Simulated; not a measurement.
System: H4C2SeSO2 (Pc).

Symmetry: Pc, No. 7, monoclinic system. Conventional cell: a = 5.620 Å, b = 5.429 Å, c = 8.799 Å, α = 90.00°, β = 117.82°, γ = 90.00°. Nearest to H lie 1 C at 1.09 Å. Nearest to C lie 2 H at 1.09 Å and 1 S at 1.80 Å and 1 Se at 1.98 Å. Nearest to C lie 2 H at 1.09 Å and 1 S at 1.79 Å and 1 Se at 1.99 Å. Farther neighbours and most contacts between anions are not listed.

```
H C Se S O
1.0
     5.62010    0.00000    0.00000
     0.00000    5.42900    0.00000
    -4.10642    0.00000    7.78216
H C Se S O
8 4 2 2 4
Direct
  0.99033 0.74736 0.46604
  0.99033 0.25264 0.96604
  0.95267 0.49499 0.31886
  0.95267 0.50501 0.81886
  0.32426 0.92543 0.99916
  0.32426 0.07457 0.49916
  0.45788 0.11332 0.19413
  0.45788 0.88668 0.69413
  0.87196 0.66860 0.33806
  0.87196 0.33140 0.83806
  0.47136 0.94010 0.13493
  0.47136 0.05990 0.63493
  0.48477 0.64688 0.27412
  0.48477 0.35312 0.77412
  0.80801 0.88712 0.16984
  0.80801 0.11288 0.66984
  0.97948 0.10493 0.23223
  0.97948 0.89507 0.73223
  0.80183 0.75990 0.02179
  0.80183 0.24010 0.52179
```

Geometry: measured cell, ions relaxed with PBE. The runs that relaxed it are not among those shown.

Gaps computed with an electronic-structure code without a self-energy: LDA 2.80 eV, PBEsol 2.91 eV, PBE 2.99 eV, PBE+SOC 2.99 eV, r2SCAN 3.33 eV, HSE06 4.22 eV and PBE0 4.98 eV. The mean ε∞ by PBE perturbation theory is 2.99.

Question: Estimate the G0W0@PBE gap with 4×4×2 mesh, 1091 empty bands, screening to 160 eV, PAW set soft_1 files.

About 5.68 eV: on its mesh the run moves the gap from 2.99 eV by +2.69 eV. Among the scalar-relativistic levels given, PBE0 is nearest (−0.70 eV). One-shot corrections scale roughly with one over ε∞, here 0.33. Bands and cutoff are finite, so the gap is not at the basis limit. The miss can reach some tenths of an eV and take either sign; the mesh is an error of its own. The many-body steps are scalar-relativistic: spin-orbit coupling is not in them.

Measured cost of this study's runs, whether or not they are used above (H4C2SeSO2, 20 atoms), all on 1 × NVIDIA H100 80GB HBM3 (shared by up to 6 runs) with 2 threads of AMD EPYC 7R13 (Zen 3), shared host:

| run | level | k-mesh | cutoff | empty bands | screening cutoff | frequencies | wall time |
| --- | --- | --- | --- | --- | --- | --- | --- |
| SCF and bands | PBE | 6×4×4 | 420 eV | – | – | – | 12 s |
| G0W0 | PBE | 4×4×2 | 420 eV | 1091 | 160 eV | contour deformation | 3 min |
| SCF and bands | HSE06 | 4×4×2 | 420 eV | – | – | – | 76 s |
| SCF and bands | r2SCAN | 6×4×4 | 500 eV | – | – | – | 17 s |
| SCF and bands | PBE, spin-orbit | 6×4×4 | 420 eV | – | – | – | 20 s |
| dielectric response | PBE | 4×4×4 | 420 eV | – | – | – | 62 s |
| SCF and bands | PBE0 | 4×4×2 | 420 eV | – | – | – | 74 s |
| SCF and bands | LDA | 6×4×4 | 420 eV | – | – | – | 13 s |
| SCF and bands | PBEsol | 6×4×4 | 420 eV | – | – | – | 20 s |

[Paths, hosts, dates, memory and timing lines, banners, echoed tables and standing remarks are left out of the program output.]

[Logs are printed without paths, hosts, clocks, repeated set-up lines and the standing remarks that a program may print on its own settings, such as how far it seeks lower states.]

[Runs of the session that timed out or met a known fault of the program may be left out.]

[Cells called generated may have been cut or substituted from an entry of the Crystallography Open Database or the Materials Project.]

[Hosts, paths, dates, database ids (printed as entryN), source tags and the programs' standing remarks are cut or masked in the printed files.]
